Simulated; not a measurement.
# Charge state −1 of Ba_Al in AlN (F-43m), part 2 of 2

How does the lattice of AlN (F-43m) respond to Ba_Al at charge −1, and which states lie at the filling edge? The model is a cell of 54 host atoms with 1 Al taken out and 1 Ba put in.

Plane-wave PAW DFT, r2SCAN; relaxation and single points of a defect supercell at fixed charge in a uniform background.

So far: The starting structure; Relaxing the atoms, r2SCAN.

## Step 3: Levels and charges at this geometry

Level of this step: plane-wave PAW DFT, r2SCAN; single point of a charged defect supercell on the structure relaxed with r2SCAN; PAW set soft_1.

Defect states can disperse in a cell of this size, so the energy is taken again at a 2×2×2 shifted mesh, on the relaxed structure. This run also reports how far each state near the gap is spread.

The sampling is now a 2×2×2 shifted mesh.

qm1.point/input.yaml reads:

```yaml
crystal:
  checkpoint: "../qm1.relax.run"
  host: checkpoint
total_charge: -1
basis:
  ecutwfc: 500
  xc_grid: 2
hamiltonian:
  xc: r2scan
  pseudopotentials: { kind: paw, paw: { folder: soft_1 } }
kpoints:
  mp_grid: { grid: [2, 2, 2], shift: [0.5, 0.5, 0.5] }
scf:
  occupations: { method: fermi_dirac, width: 0.01 }
  max_iter: 60
output:
  forces: true
  eigenvalues: true
  charged_corrections:
    epsilon: 4.64
    static_epsilon: 8.51
    defect_position: [0.333333, 0.666667, 0.666667]
  eigenstates: { localisation: true }
  populations: true
  band_densities: [{ bands: [v1, v1] }, { bands: [c1, c1] }]
  write_density: true
  write_potential: true
  volumetric_format: npy
  elf: true
checkpoint:
  read: "../qm1.relax.run"
  write: "../qm1.point.run"
  compress: false
  write_wavefunctions: false
  write_every: 100000
```

The run is started by

```console
$ dft run input.yaml --threads 4 --pin off --max-ram 7536MiB --backend cpu --events-out ev --progress --plain --runs-dir out
```

Numbers of over 12 decimals in the logs are rounded to 6 here.

What it wrote:

```text
[...]
crystal.checkpoint: the structure is that of <dir>, a `relax` run, at its step 7: its result, under r2scan at a charge of -1 e; 54 atoms read, 0 with a starting moment; crystal.structure_sha256 for this input is
[...]
Crystal: 54 atoms, lattice volume = 563.102 Å³
Basis set: ecut = 500 eV, 14331 PW (Γ), exchange–correlation on 144×144×144 points (8 copies of the dense FFT grid, shifted against one another)
Bands: 166, of which v1, the nominal top of the filled ones, is band 112 counted from 1 (111 counted from 0)
Symmetry: 1 space group operations
[...]
k-points: 4 of 8 (time reversal used)
[...]
SCF iter   7: F=-30474.306383 eV  HF=-30474.306383 eV  |F-HF|=1.21e-8  |Δ(HF+E_count)|=   2.88e-8  Δρ=2.24e-6  dr2=2.36e-8  dr2_τ=3.53e-9  ethr=4.46e-11  ⟨swp⟩=12.5  Hψ=4162  notcnv=0
SCF 1 converged in 7 iterations: F = -30474.306383 eV  dr2 = 2.36e-8
[...]
SCF converged after 7 iterations
Free energy (F): -30474.306383 eV
[...]
Internal energy: -30474.306383 eV  (E = F + TS)
E sigma→0 (E₀):  -30474.306383 eV
Fermi energy:    10.286491 eV
[...]
--- Forces (eV/Å), atoms counted from 1 ---
  atom   1  Al     0.03298759     0.05066645     0.04899056
  atom   2  N     -0.04217094    -0.03980362    -0.04214283
  [... 15 atoms left out ...]
  atom  18  N     -0.13977043    -0.07465773    -0.07415140
  [... 4 atoms left out ...]
  atom  23  Al     0.05030365     0.00036418     0.05214898
  [... 1 atom left out ...]
  atom  25  Al    -0.01115658     0.04894043     0.00700456
  [... 4 atoms left out ...]
  atom  30  N     -0.07235898    -0.14101263    -0.07198674
  atom  31  Al     0.04739207     0.05109940     0.00384521
  [... 2 atoms left out ...]
  atom  34  N     -0.07244038    -0.07392553    -0.14444613
  atom  35  Ba     0.23687947     0.23643586     0.23750048
  atom  36  N     -0.13581440    -0.13372684    -0.13638676
  [... 10 atoms left out ...]
  atom  47  Al     0.00643341     0.04900772    -0.01332349
  [... 5 atoms left out ...]
  atom  53  Al     0.00438192     0.04877092     0.05124854
  [... 1 atom left out ...]
  max |Σ_I F_I| component: 1.77e-2 eV/Å
--- Charged-cell corrections in eV (Makov–Payne, q = -1.000 e, ε = 4.640 of the electrons, 8.510 with the ions) ---
[...]
E_corr1          = +0.542727  (monopole, q²α_M/2εL)
  F Makov-Payne    = n/a  (the rows are of the electrons' constant alone; dft place-levels tells what screens the charge)
[...]
--- Band table (eV) ---
[...]
[... further k-points left out ...]
--- Löwdin populations: 54 sites ---
  site symbol       q [e]
     0     Al      1.9008
     1      N      6.0497
  [... 15 atoms left out ...]
    17      N      6.2158
  [... 4 atoms left out ...]
    22     Al      1.9423
  [... 1 atom left out ...]
    24     Al      1.9444
  [... 4 atoms left out ...]
    29      N      6.2158
    30     Al      1.9423
  [... 2 atoms left out ...]
    33      N      6.2158
    34     Ba      7.7876
    35      N      6.2090
  [... 10 atoms left out ...]
    46     Al      1.9444
  [... 5 atoms left out ...]
    52     Al      1.9423
  [... 1 atom left out ...]
  spilling = 0.009719 (of n_electrons = 224.000000)
--- Band densities, each state counted as filled ---
  window                                       electrons  max residual (eV)  cut levels
  bands: [v1, v1]                               2.000000             1.1e-9           1
  bands: [c1, c1]                               2.000000             1.9e-4           0
```

Run time: 45 s. Hardware: 4 threads of Arm Neoverse V1, shared host; peak memory 2.6 GiB; 2.9 min of CPU time.

Under r2SCAN at a 2×2×2 shifted mesh the largest force component on this structure is 0.24 eV/Å, so it isn't at rest in these settings.

States next to the filling edge at the first k-point, on the run's own zero (eigenstates.tsv). The participation number counts the atoms that a state is spread over, of 54; bands count from 0.

| spin | band | energy (eV) | occupation | participation | largest share on | share |
| --- | --- | --- | --- | --- | --- | --- |
| both | 106 | 7.085 | 2.00 | 26.6 | N36 | 0.09 |
| both | 107 | 7.085 | 2.00 | 26.5 | N36 | 0.09 |
| both | 108 | 7.592 | 2.00 | 6.8 | N18 | 0.21 |
| both | 109 | 8.540 | 2.00 | 3.6 | N36 | 0.50 |
| both | 110 | 8.693 | 2.00 | 5.2 | N18 | 0.36 |
| both | 111 | 8.694 | 2.00 | 5.2 | N34 | 0.36 |
| both | 112 | 12.186 | 0.00 | 48.2 | Al9 | 0.04 |
| both | 113 | 12.375 | 0.00 | 47.4 | Al11 | 0.04 |
| both | 114 | 12.375 | 0.00 | 47.4 | Al27 | 0.03 |
| both | 115 | 12.413 | 0.00 | 52.6 | Ba35 | 0.03 |
| both | 116 | 13.033 | 0.00 | 44.3 | Al11 | 0.03 |

Under r2SCAN at the first k-point of a 2×2×2 shifted mesh, the highest filled state is spread over 5 of 54 atoms, and the lowest empty one, 3.49 eV above it, is spread over 48 of 54 atoms.

Löwdin populations of the atoms near the centre, and their excess over far atoms of the same element, which can also hold differences between inequivalent host sites (the log counts sites from 0):

| atom | distance from the centre (Å) | electrons | excess |
| --- | --- | --- | --- |
| Ba35 | 0.04 | 7.788 | - |
| N36 | 2.30 | 6.209 | 0.147 |
| N30 | 2.32 | 6.216 | 0.154 |
| N18 | 2.32 | 6.216 | 0.154 |
| N34 | 2.33 | 6.216 | 0.154 |
| Al31 | 3.13 | 1.942 | 0.048 |
| Al53 | 3.13 | 1.942 | 0.048 |
| Al23 | 3.14 | 1.942 | 0.048 |

Smooth density of the highest filled band in the ac plane at fractional y = 0.667, through the centre, with atoms of Al and Ba within 0.45 Å of it.

Values in units of 1e-2 Å⁻³, 13 rows by 16 columns, each cell a mean:
```
0.1 0.2 0.1 0.1 0.1 0.0 0.1 0.2 0.1 0.0 0.0 0.0 0.1 0.1 0.2 0.3
0.7 1.2 0.6 0.7 0.7 0.2 0.2 0.4 0.2 0.1 0.1 0.1 0.1 0.0 0.4 1.1
0.7 3.7 3.0 1.9 4.3 2.1 0.3 0.4 0.5 0.2 0.2 0.3 0.2 0.4 0.2 0.8
0.1 1.8 3.2 1.2 3.6 2.7 1.1 0.5 0.2 0.2 0.1 0.3 0.2 0.3 0.2 0.1
0.0 0.4 0.8 0.3 0.6 1.4 3.9 3.6 0.7 0.1 0.0 0.0 0.0 0.0 0.1 0.0
0.0 0.0 0.1 0.0 0.1 0.5 2.2 3.2 1.2 0.3 0.0 0.0 0.0 0.0 0.0 0.0
0.0 0.0 0.0 0.0 0.2 1.2 3.0 2.8 0.9 0.2 0.0 0.0 0.0 0.0 0.0 0.0
0.0 0.0 0.0 0.0 0.1 0.5 1.9 3.5 1.6 0.4 0.1 0.0 0.0 0.0 0.0 0.0
0.0 0.0 0.0 0.0 0.0 0.0 0.1 0.7 1.0 0.5 0.1 0.0 0.0 0.0 0.0 0.0
0.0 0.0 0.0 0.0 0.0 0.1 0.1 0.4 0.8 0.5 0.2 0.3 0.2 0.0 0.0 0.0
0.0 0.0 0.0 0.0 0.0 0.1 0.4 0.3 0.1 0.1 0.2 1.0 0.6 0.0 0.0 0.0
0.0 0.0 0.0 0.0 0.0 0.1 0.2 0.3 0.1 0.0 0.1 0.3 0.3 0.6 0.3 0.1
0.0 0.0 0.0 0.0 0.0 0.0 0.3 0.4 0.1 0.0 0.0 0.0 0.2 0.8 0.6 0.1
```
Columns run along a (9.3 Å), rows up along c (9.3 Å). Atoms in or near the plane, at fractional coordinates: Al at (0.99, 0.00), Al at (0.00, 0.33), Al at (0.99, 0.67), Al at (0.34, 0.00), Al at (0.34, 0.32), Ba at (0.33, 0.66), Al at (0.67, 0.00), Al at (0.67, 0.32), Al at (0.67, 0.67).

Smooth density of the lowest empty band in the ac plane at fractional y = 0.667, through the centre, with atoms of Al and Ba within 0.45 Å of it.

Ten steps, logarithmic in the rise over the least value, from '_' (0.02 × 1e-2 Å⁻³) to '@' (1.12 × 1e-2 Å⁻³), each cell a mean:
```
::**%%@@@@@@@@%%**----**######%%**--::++####****++--
==**%%@@@@@@@@@@%%##++++**##%%%%%%**++**######****++
==**##%%%%%%%%%%%%%%**++++**##%%%%##****########**++
--++****############**++--++**######******######**++
--==++====++++++**++++++----++**##****++++********++
==++**==--**####%%%%**==++++++++++++++++++====++++++
==**##**==##@@%%%%@@@@**++**##**------++******++--::
::**%%##****%%%%##%%@@##++##%%%%++..--**%%%%%%%%**::
::**%%%%%%****%%%%%%%%##**##%%@@%%++--##@@@@@@@@%%**
**++%%@@%%%%****%%@@@@##++##%%@@@@%%++**%%@@@@@@@@%%
##==**%%@@%%%%****%%%%##++##%%@@@@%%**++##%%@@@@@@%%
##++++##%%%%%%%%**++++====##%%@@@@%%##++++##%%@@@@%%
##++++**##%%%%@@%%##++--==**%%@@@@%%##++++++##%%%%%%
**++++++++**##%%%%##**++++**##%%%%%%**++++++++**####
==--++++++==++********++==++**##****====++****++====
__--**######**++::::==++----==++--..::**########**::
::==##%%%%%%%%%%++..--++++++++++==::--##%%@@@@@@%%**
**==##%%@@@@@@@@%%++--************==--##@@@@@@@@@@%%
##++++##%%@@@@@@@@##==++**######**++==**%%@@@@@@@@@@
##**++**%%@@@@@@@@%%++==**########**++==**%%@@@@@@@@
##**++++**##@@@@@@%%**==****######****++==**%%@@@@@@
##====++==++##%%%%##**++++****************==++##%%%%
==--++****++++++++++==++++****++======****++====++++
__++##%%%%%%##**::..--++**####**--__::++****++++--__
```
Columns run along a (9.3 Å), rows up along c (9.3 Å). Atoms in or near the plane, at fractional coordinates: Al at (0.99, 0.00), Al at (0.00, 0.33), Al at (0.99, 0.67), Al at (0.34, 0.00), Al at (0.34, 0.32), Ba at (0.33, 0.66), Al at (0.67, 0.00), Al at (0.67, 0.32), Al at (0.67, 0.67).

Valence density in the ac plane at fractional y = 0.667, through the centre, with atoms of Al and Ba within 0.45 Å of it. It is the smooth field of the valence electrons, not physical close to the nuclei.

Ten even steps from '0' (0.1 e/Å³) to '9' (1.3 e/Å³), each cell a mean:
```
00000000000011100000011100
11000000011110000011000001
33210000013321000123200002
45421011113542100245421012
46532244322565210248952112
24532489853355310137984201
12322598786323310014664200
00111387459621110001232200
00000169659831000000111100
11100026999941000011000000
23210001467531000123210001
24542000123321000245521001
25884100012321000148952101
24897310013453200136984200
02465320013565310013564200
00122210001344310001222200
00011110000122210000111100
11100000000100000000000000
23210000123210000123210001
25542000135531000246521001
25984200137963100248952101
24897310126995210137984200
02465320013565310013564200
00122210000222210001222200
```
Columns run along a (9.3 Å), rows up along c (9.3 Å). Atoms in or near the plane, at fractional coordinates: Al at (0.99, 0.00), Al at (0.00, 0.33), Al at (0.99, 0.67), Al at (0.34, 0.00), Al at (0.34, 0.32), Ba at (0.33, 0.66), Al at (0.67, 0.00), Al at (0.67, 0.32), Al at (0.67, 0.67).

From the caveats of place-levels on the r2SCAN run of this state at a 2×2×2 shifted mesh, each cut to its opening words:

- charge −1: its alignment with the host at atomic sites is doubtful: the mean over the far sites moves by +0.5058 eV from their farther parts to their nearer, more than [...]

## Step 4: What came out

| Property | Result |
| --- | --- |
| charge | −1 |
| total moment | none, the run has no spin polarisation |
| energy gained in the first finished relaxation of this state as set up | 11.18 eV, from the randomly displaced start |
| largest displacement from the ideal sites | 0.43 Å |
| neighbours of Ba35 | N 2.31, N 2.31, N 2.31, N 2.34, Al 3.11, Al 3.11, Al 3.11, Al 3.14, Al 3.14, Al 3.14, Al 3.14, Al 3.14, Al 3.14, Al 3.17 Å |
| correction by place-levels, image charge and alignment (r2SCAN) | -0.28 eV |
| move of Ba35 off its site | 0.04 Å |
| highest filled state at the first k-point | spread over 5 of 54 atoms |
| lowest empty state at the first k-point | 3.49 eV above it, spread over 48 of 54 atoms |

**Reading.** At charge −1 the cell relaxes by 11.18 eV from its start (a figure that depends in part on that start) in its first finished relaxation; after the last one (r2SCAN) atoms stand up to 0.43 Å from the ideal sites; at the first k-point the highest filled state is spread over 5 of 54 atoms and the lowest empty one lies 3.49 eV above it. place-levels (r2SCAN) holds charge −1 at 0 μB, and puts (0/−1) at 1.99 eV above the valence top, with a gap of 3.92 eV. The energy fell by 11.180 eV from the randomly displaced start; against the sites as typed, N34 ends farthest off, by 0.43 Å, once the mean shift is taken out. Against a neutral run at the same places, place-levels reads the difference in charge as narrow (1.24 Å where it is widest against the cell, wide from 1.31 Å); the carrier so read can be that of either run. Limits: r2SCAN makes the gap too small and tends to spread out bound carriers; spin–orbit coupling, which can matter with heavy atoms, is left out; force components of up to 0.24 eV/Å remain in a run at the final settings.

[Logs are printed without paths, hosts, clocks, repeated set-up lines and the standing remarks that a program may print on its own settings, such as how far it seeks lower states.]

[Hosts, paths, dates, database ids (printed as entryN), source tags and the programs' standing remarks are cut or masked in the printed files.]

[A defect's name tells the site on which it was built; relaxed atoms can leave that site.]

[For some hosts the program warned that the k-mesh of the response run may be too coarse for force constants and the static dielectric constant; such warnings are not shown here.]
